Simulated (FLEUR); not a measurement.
# Anisotropy and exchange couplings of Li2MnO2 with FLEUR

Aim: the anisotropy and exchange couplings of Li2MnO2 from single passes in the potential of one collinear state.

Program: FLEUR MaX-R8.1. Level of theory: PBE; all-electron FLAPW, Dirac cores, scalar-relativistic bands. Results are calculated unless marked as measured.

### Step 1. Set-up

It takes space group P-3m1 (No. 164, trigonal). The conventional cell has a = 3.195 Å, b = 3.195 Å, c = 5.303 Å, α = 90.00°, β = 90.00°, γ = 120.00°. Li has 4 O at 1.91 to 1.99 Å nearest. Nearest to Mn lie 6 O at 2.27 Å. O has 4 Li at 1.91 to 1.99 Å and 3 Mn at 2.27 Å nearest. Farther neighbours and most contacts between anions are not listed.

Coordinates:

```xyz
5
Lattice="3.1950 0.0000 0.0000 -1.5975 2.7670 0.0000 0.0000 0.0000 5.3030" Properties=species:S:1:pos:R:3 pbc="T T T"
Li    1.5975    0.9223    2.0735
Li    0.0000    1.8446    3.2295
Mn    0.0000    0.0000    0.0000
O     0.0000    1.8446    1.3204
O     1.5975    0.9223    3.9826
```

### Step 2. Reference state

The force theorems are single passes in this state's potential, so it has to be converged first.

No symmetry is used, so that later steps may turn the spins freely; k and −k are joined. inpgen writes inp.xml from crystal.txt; cutoffs, mixing, functional, smearing and local orbitals are then set in the file. The k list scf (kpts.xml, not shown) is a Γ-centred 6×6×6 mesh; where the ranks do not divide the number of points, some are split in two of half the weight.

The input, inp.xml:

```
<?xml version="1.0" encoding="UTF-8" standalone="no"?>
<fleurInput fleurInputVersion="0.39">
   <comment>
      Li2MnO2
   </comment>
   <calculationSetup>
      <cutoffs Kmax="3.6" Gmax="10.8" GmaxXC="10.8" numbands="0"/>
      <scfLoop itmax="90" minDistance="0.00002" maxIterBroyd="15" imix="Anderson" alpha="0.05" precondParam="0.0" spinf="2.0" sdNocoIR="T"/>
      <coreElectrons ctail="F" frcor="F" kcrel="0" coretail_lmax="0"/>
      <xcFunctional name="pbe" relativisticCorrections="F"/>
      <magnetism jspins="2" l_noco="F" l_ss="F">
         <qss>0.0 0.0 0.0</qss>
         <mtNocoParams l_mperp="F" l_mtNocoPot="F" l_relaxSQA="F" mag_mixing_scheme="0" mix_RelaxWeightOffD="1.0" l_constrained="F" mix_constr="1.0"/>
         <sourceFreeMag l_sourceFree="F" l_scaleMag="F" mag_scale="1.0"/>
      </magnetism>
      <soc l_soc="F" theta="0.0" phi="0.0" spav="F"/>
      <expertModes spex="0" secvar="F"/>
      <geometryOptimization l_f="F" forcealpha="1.0" forcemix="BFGS" epsdisp="0.00001" epsforce="0.00001"/>
      <ldaU l_linMix="F" mixParam="0.05" spinf="1.0"/>
   </calculationSetup>
   <cell>
      <bzIntegration valenceElectrons="29.0" mode="hist" fermiSmearingEnergy="0.0055124">
         <kPointListSelection listName="scf"/>
         <xi:include xmlns:xi="http://www.w3.org/2001/XInclude" href="kpts.xml"> </xi:include>
      </bzIntegration>
      <xi:include xmlns:xi="http://www.w3.org/2001/XInclude" href="sym.xml"> </xi:include>
      <bulkLattice scale="1.0">
         <bravaisMatrix>
            <row-1>    6.0376749681158968     0.0000000000000000     0.0000000000000000</row-1>
            <row-2>   -3.0188374840484995     5.2287799021818779     0.0000000000000000</row-2>
            <row-3>    0.0000000000000000     0.0000000000000000    10.0212176387538001</row-3>
         </bravaisMatrix>
      </bulkLattice>
   </cell>
   <atomSpecies>
      <species name="Lithium (Li)" element="Li" atomicNumber="3">
         <mtSphere radius="1.76" gridPoints="583" logIncrement="0.017"/>
         <atomicCutoffs lmax="6" lnonsphr="4"/>
         <electronConfig flipSpins="F">
            <coreConfig>(1s1/2)</coreConfig>
            <valenceConfig>(2s1/2)</valenceConfig>
            <stateOccupation state="(2s1/2)" spinUp="0.500000" spinDown="0.500000"/>
         </electronConfig>
         <energyParameters s="2" p="2" d="3" f="4"/>
      </species>
      <species name="Manganese 4.501" element="Mn" atomicNumber="25">
         <mtSphere radius="2.42" gridPoints="801" logIncrement="0.015"/>
         <atomicCutoffs lmax="10" lnonsphr="8"/>
         <electronConfig flipSpins="F">
            <coreConfig>(1s1/2) (2s1/2) (2p1/2) (2p3/2)</coreConfig>
            <valenceConfig>(3s1/2) (3p1/2) (3p3/2) (4s1/2) (3d3/2) (3d5/2)</valenceConfig>
            <stateOccupation state="(3d3/2)" spinUp="1.7505" spinDown="0.2495"/>
            <stateOccupation state="(3d5/2)" spinUp="3.0" spinDown="0.0"/>
         </electronConfig>
         <energyParameters s="4" p="4" d="3" f="4"/>
         <lo type="SCLO" l="0" n="3" eDeriv="0"/>
         <lo type="SCLO" l="1" n="3" eDeriv="0"/>
      </species>
      <species name="Oxygen (O)" element="O" atomicNumber="8">
         <mtSphere radius="1.76" gridPoints="583" logIncrement="0.018"/>
         <atomicCutoffs lmax="6" lnonsphr="4"/>
         <electronConfig flipSpins="F">
            <coreConfig>(1s1/2)</coreConfig>
            <valenceConfig>(2s1/2) (2p1/2) (2p3/2)</valenceConfig>
            <stateOccupation state="(2p1/2)" spinUp="0.666667" spinDown="0.666667"/>
            <stateOccupation state="(2p3/2)" spinUp="1.333333" spinDown="1.333333"/>
         </electronConfig>
         <energyParameters s="2" p="2" d="3" f="4"/>
      </species>
   </atomSpecies>
   <atomGroups>
      <atomGroup species="Lithium (Li)">
         <relPos label="                   1">-1.000/3.000 1.000/3.000 .3910000000</relPos>
         <force calculate="T" relaxXYZ="TTT"/>
         <nocoParams  alpha="0.0" beta="0.0"/>
      </atomGroup>
      <atomGroup species="Lithium (Li)">
         <relPos label="                   2">1.000/3.000 -1.000/3.000 -.3910000000</relPos>
         <force calculate="T" relaxXYZ="TTT"/>
         <nocoParams  alpha="0.0" beta="0.0"/>
      </atomGroup>
      <atomGroup species="Manganese 4.501">
         <relPos label="                   3">.0000000000 .0000000000 .0000000000</relPos>
         <force calculate="T" relaxXYZ="TTT"/>
         <nocoParams  alpha="0.0" beta="0.0"/>
      </atomGroup>
      <atomGroup species="Oxygen (O)">
         <relPos label="                   4">1.000/3.000 -1.000/3.000 .2490000000</relPos>
         <force calculate="T" relaxXYZ="TTT"/>
         <nocoParams  alpha="0.0" beta="0.0"/>
      </atomGroup>
      <atomGroup species="Oxygen (O)">
         <relPos label="                   5">-1.000/3.000 1.000/3.000 -.2490000000</relPos>
         <force calculate="T" relaxXYZ="TTT"/>
         <nocoParams  alpha="0.0" beta="0.0"/>
      </atomGroup>
   </atomGroups>
   <output dos="F" band="F" slice="F">
      <bandDOS minEnergy="-.5*Htr" maxEnergy="0.5*Htr" sigma="0.015" storeEVData="T"/>
      <plotting iplot="0" polar="F">
         <plot TwoD="T" vec1="  1.0  0.0  0.0" vec2="  0.0  1.0  0.0" vec3="  0.0  0.0  1.0" zero="  0.0  0.0  0.0" file="plot"/>
      </plotting>
      <moessbauerParams electricFieldGradient="F" isomerShift="F" coreHyperfine="F" valenceHyperfine="F"/>
   </output>
</fleurInput>
```

The input, crystal.txt:

```
Li2MnO2
&input film=F cartesian=F /
3.19500000001  0.00000000000  0.00000000000
-1.59750000000  2.76695116510  0.00000000000
0.00000000000  0.00000000000  5.30300000000
1.8897261246
1.0 1.0 1.0

5
3 0.66666666667  0.33333333333  0.39100000000
3 0.33333333333  0.66666666667  0.60900000000
25 0.00000000000  0.00000000000  0.00000000000 : 4.501
8 0.33333333333  0.66666666667  0.24900000000
8 0.66666666667  0.33333333333  0.75100000000

&kpt div1=6 div2=6 div3=6 gamma=T /
```

Run with:

```console
$ OMP_NUM_THREADS=1 inpgen -f crystal.txt -nosym -noco > inpgen.log  # inp.xml is then edited as shown
$ OMP_NUM_THREADS=1 mpirun -n 4 fleur_MPI > fleur.log
```

What it wrote:

```text
Welcome to FLEUR        (www.flapw.de)
      MaX-Release 8.1          (www.max-centre.eu)

 ========== k-point set info ==========
 Selected k-point list: scf
 k-point list type: mesh
 0 x 0 x 0
 Number of k points: 112

 ------------Calculation Setup---------------------------
 Number of MPI-tasks      :            4
 Number of PE/node        :            4
 Number of OMP-threads    :            1
 k-points in parallel     :            4
 pe's per k-point         :            1
 No of k-point loops      :           28
 Eigenvalue solver        :       lapack
 Number of basis functions:          290
 Approximate size of matrices (H+S) per k-point:         0.003 GB
 --------------------------------------------------------
 Complex matrix made real
 Complex matrix made real
Nuclear radius smaller than smallest radial mesh point for atom type 1 -- skipping its core isomer shift
Nuclear radius smaller than smallest radial mesh point for atom type 2 -- skipping its core isomer shift
 Iteration:     1   Distance:      21.12794574 me/bohr^3
Nuclear radius smaller than smallest radial mesh point for atom type 1 -- skipping its core isomer shift
Nuclear radius smaller than smallest radial mesh point for atom type 2 -- skipping its core isomer shift
 Iteration:     2   Distance:      17.69299472 me/bohr^3
Nuclear radius smaller than smallest radial mesh point for atom type 1 -- skipping its core isomer shift
Nuclear radius smaller than smallest radial mesh point for atom type 2 -- skipping its core isomer shift
 Iteration:     3   Distance:       7.26303359 me/bohr^3
Nuclear radius smaller than smallest radial mesh point for atom type 1 -- skipping its core isomer shift
Nuclear radius smaller than smallest radial mesh point for atom type 2 -- skipping its core isomer shift
 Iteration:     4   Distance:       6.43622315 me/bohr^3
Nuclear radius smaller than smallest radial mesh point for atom type 1 -- skipping its core isomer shift
Nuclear radius smaller than smallest radial mesh point for atom type 2 -- skipping its core isomer shift
 Iteration:     5   Distance:       3.04414598 me/bohr^3
Nuclear radius smaller than smallest radial mesh point for atom type 1 -- skipping its core isomer shift
Nuclear radius smaller than smallest radial mesh point for atom type 2 -- skipping its core isomer shift
 Iteration:     6   Distance:       1.22396586 me/bohr^3
Nuclear radius smaller than smallest radial mesh point for atom type 1 -- skipping its core isomer shift
Nuclear radius smaller than smallest radial mesh point for atom type 2 -- skipping its core isomer shift
 Iteration:     7   Distance:       0.54795055 me/bohr^3
Nuclear radius smaller than smallest radial mesh point for atom type 1 -- skipping its core isomer shift
Nuclear radius smaller than smallest radial mesh point for atom type 2 -- skipping its core isomer shift
 Iteration:     8   Distance:       0.34114041 me/bohr^3
Nuclear radius smaller than smallest radial mesh point for atom type 1 -- skipping its core isomer shift
Nuclear radius smaller than smallest radial mesh point for atom type 2 -- skipping its core isomer shift
 Iteration:     9   Distance:       0.21365237 me/bohr^3
Nuclear radius smaller than smallest radial mesh point for atom type 1 -- skipping its core isomer shift
Nuclear radius smaller than smallest radial mesh point for atom type 2 -- skipping its core isomer shift
 Iteration:    10   Distance:       0.06619545 me/bohr^3
Nuclear radius smaller than smallest radial mesh point for atom type 1 -- skipping its core isomer shift
Nuclear radius smaller than smallest radial mesh point for atom type 2 -- skipping its core isomer shift
 Iteration:    11   Distance:       0.05484507 me/bohr^3
Nuclear radius smaller than smallest radial mesh point for atom type 1 -- skipping its core isomer shift
Nuclear radius smaller than smallest radial mesh point for atom type 2 -- skipping its core isomer shift
 Iteration:    12   Distance:       0.01085328 me/bohr^3
Nuclear radius smaller than smallest radial mesh point for atom type 1 -- skipping its core isomer shift
Nuclear radius smaller than smallest radial mesh point for atom type 2 -- skipping its core isomer shift
 Iteration:    13   Distance:       0.01049325 me/bohr^3
Nuclear radius smaller than smallest radial mesh point for atom type 1 -- skipping its core isomer shift
Nuclear radius smaller than smallest radial mesh point for atom type 2 -- skipping its core isomer shift
 Iteration:    14   Distance:       0.00160712 me/bohr^3
Nuclear radius smaller than smallest radial mesh point for atom type 1 -- skipping its core isomer shift
Nuclear radius smaller than smallest radial mesh point for atom type 2 -- skipping its core isomer shift
 Iteration:    15   Distance:       0.00036809 me/bohr^3
Nuclear radius smaller than smallest radial mesh point for atom type 1 -- skipping its core isomer shift
Nuclear radius smaller than smallest radial mesh point for atom type 2 -- skipping its core isomer shift
 Iteration:    16   Distance:       0.00034547 me/bohr^3
Nuclear radius smaller than smallest radial mesh point for atom type 1 -- skipping its core isomer shift
Nuclear radius smaller than smallest radial mesh point for atom type 2 -- skipping its core isomer shift
 Iteration:    17   Distance:       0.00008011 me/bohr^3
Nuclear radius smaller than smallest radial mesh point for atom type 1 -- skipping its core isomer shift
Nuclear radius smaller than smallest radial mesh point for atom type 2 -- skipping its core isomer shift
 Iteration:    18   Distance:       0.00001917 me/bohr^3

 ********************************************************************
 Run finished successfully
 Stop message:
   all done
 ********************************************************************

--- out.xml (last complete iteration) ---
<iteration numberForCurrentRun="   18" overallNumber="   18">
         [... left out ...]
         <bandgap value="1.2577552892" units="eV"/>
         <sumValenceSingleParticleEnergies value="-15.5693276259" units="Htr"/>
         <FermiEnergy value="0.2087974462" units="Htr"/>
         <valenceDensity>
            <mtCharges spin="1">
               <mtCharge atomType="1" total="0.1372254" s="0.0374850" p="0.0812829" d="0.0150698" f="0.0027112"/>
               <mtCharge atomType="2" total="0.1372254" s="0.0374850" p="0.0812829" d="0.0150698" f="0.0027112"/>
               <mtCharge atomType="3" total="9.0481840" s="1.1283022" p="3.1338323" d="4.7550155" f="0.0236832"/>
               <mtCharge atomType="4" total="2.8691277" s="0.8476057" p="2.0132150" d="0.0068716" f="0.0011543"/>
               <mtCharge atomType="5" total="2.8691277" s="0.8476057" p="2.0132150" d="0.0068716" f="0.0011543"/>
            </mtCharges>
            <mtCharges spin="2">
               <mtCharge atomType="1" total="0.1299787" s="0.0356511" p="0.0775086" d="0.0137738" f="0.0024344"/>
               <mtCharge atomType="2" total="0.1299787" s="0.0356511" p="0.0775086" d="0.0137738" f="0.0024344"/>
               <mtCharge atomType="3" total="4.5430164" s="1.1005287" p="3.1146951" d="0.2994840" f="0.0213506"/>
               <mtCharge atomType="4" total="2.7347017" s="0.8349968" p="1.8980373" d="0.0013671" f="0.0002501"/>
               <mtCharge atomType="5" total="2.7347017" s="0.8349968" p="1.8980373" d="0.0013671" f="0.0002501"/>
            </mtCharges>
            <spinDependentCharge spin="1" total="16.9965727" interstitial="1.9356823" mtSpheres="15.0608903"/>
            <spinDependentCharge spin="2" total="12.0034273" interstitial="1.7310501" mtSpheres="10.2723772"/>
            <totalCharge value="29.0000000000"/>
         </valenceDensity>
         [... left out ...]
         <allElectronCharges>
            <spinDependentCharge spin="1" total="25.9965727" interstitial="1.9560643" mtSpheres="24.0405084"/>
            <spinDependentCharge spin="2" total="21.0034273" interstitial="1.7514139" mtSpheres="19.2520135"/>
            <totalCharge value="47.0000000032"/>
         </allElectronCharges>
         <magneticMomentsInMTSpheres units="muBohr">
            <globalMagMoment atomType="1" vec="0.00000   0.00000   0.00724"/>
            <localMagMoment atomType="1" vec="0.00000   0.00000   0.00724"/>
            <globalMagMoment atomType="2" vec="0.00000   0.00000   0.00724"/>
            <localMagMoment atomType="2" vec="0.00000   0.00000   0.00724"/>
            <globalMagMoment atomType="3" vec="0.00000   0.00000   4.50517"/>
            <localMagMoment atomType="3" vec="0.00000   0.00000   4.50517"/>
            <globalMagMoment atomType="4" vec="0.00000   0.00000   0.13443"/>
            <localMagMoment atomType="4" vec="0.00000   0.00000   0.13443"/>
            <globalMagMoment atomType="5" vec="0.00000   0.00000   0.13443"/>
            <localMagMoment atomType="5" vec="0.00000   0.00000   0.13443"/>
         </magneticMomentsInMTSpheres>
         <moessbauerParams unitsHFF="kG" unitsIS="e/bohr^3" unitsEFG="Htr/bohr^2">
         </moessbauerParams>
         <totalEnergy value="    -1324.3452315492" units="Htr">
            <sumOfEigenvalues value="     -756.5252937450">
               <coreElectrons value="-740.9559661190"/>
               <valenceElectrons value="-15.5693276259"/>
            </sumOfEigenvalues>
            <densityCoulombPotentialIntegral value="-2000.0116295536"/>
            <densityEffectivePotentialIntegral value="-2094.9769169592"/>
            <chargeDenXCDenIntegral value="-73.3815893018"/>
            <FockExchangeEnergyValence value="0.0000000000"/>
            <FockExchangeEnergyCore value="0.0000000000"/>
            <atomTypeDependentContributions atomType="1">
               <electronNucleiInteractionDifferentMTs value="8.3628023975"/>
               <MadelungTerm value="-0.8434882452"/>
            </atomTypeDependentContributions>
            <atomTypeDependentContributions atomType="2">
               <electronNucleiInteractionDifferentMTs value="8.3628023975"/>
               <MadelungTerm value="-0.8434882452"/>
            </atomTypeDependentContributions>
            <atomTypeDependentContributions atomType="3">
               <electronNucleiInteractionDifferentMTs value="1379.7494105286"/>
               <MadelungTerm value="-9.4017706418"/>
            </atomTypeDependentContributions>
            <atomTypeDependentContributions atomType="4">
               <electronNucleiInteractionDifferentMTs value="89.1430595451"/>
               <MadelungTerm value="-1.7797845695"/>
            </atomTypeDependentContributions>
            <atomTypeDependentContributions atomType="5">
               <electronNucleiInteractionDifferentMTs value="89.1430595451"/>
               <MadelungTerm value="-1.7797845695"/>
            </atomTypeDependentContributions>
            <tkbTimesEntropy value="0.0002377181"/>
            <freeEnergy value="-1324.3454692672"/>
            <extrapolationTo0K value="-1324.3453504082"/>
         </totalEnergy>
         <densityConvergence units="me/bohr^3">
            <chargeDensity spin="1" distance="0.0000136492"/>
            <chargeDensity spin="2" distance="0.0000128850"/>
            <overallChargeDensity distance="0.0000183582"/>
            <spinDensity distance="0.0000191736"/>
         </densityConvergence>
      </iteration>
```

Elapsed: 58 s, on 4 MPI ranks of Arm Neoverse V2, shared host; peak memory 0.8 GiB.

Spin moment in the muffin-tin sphere by atom:

```
atom  spin moment in the muffin-tin sphere (μB)
 Li1                                       0.01
 Li2                                       0.01
 Mn3                                       4.51
  O4                                       0.13
  O5                                       0.13
```

Read from the output:

```yaml
free_energy: -36037.2761 eV
program_s_band_gap_on_this_mesh_in_a_metal_only_a_level_spacing: 1.258 eV
magnetization: 4.993 μB
final_state: ferromagnetic
```

After 18 cycles the largest moment stands at 4.51 μB.

(Continued in part 2 of 2.)

[Logs and program files are shortened in this print: banners, set-up blocks, solver, clock and traceback lines can be left out without a mark of their own.]

[Logs are printed without paths, hosts, clocks, repeated set-up lines and the standing remarks that a program may print on its own settings, such as how far it seeks lower states.]

[Hosts, paths, dates, database ids (printed as entryN), source tags and the programs' standing remarks are cut or masked in the printed files.]

[Where a cell is said to come from a database of computed structures, the database is the Materials Project.]
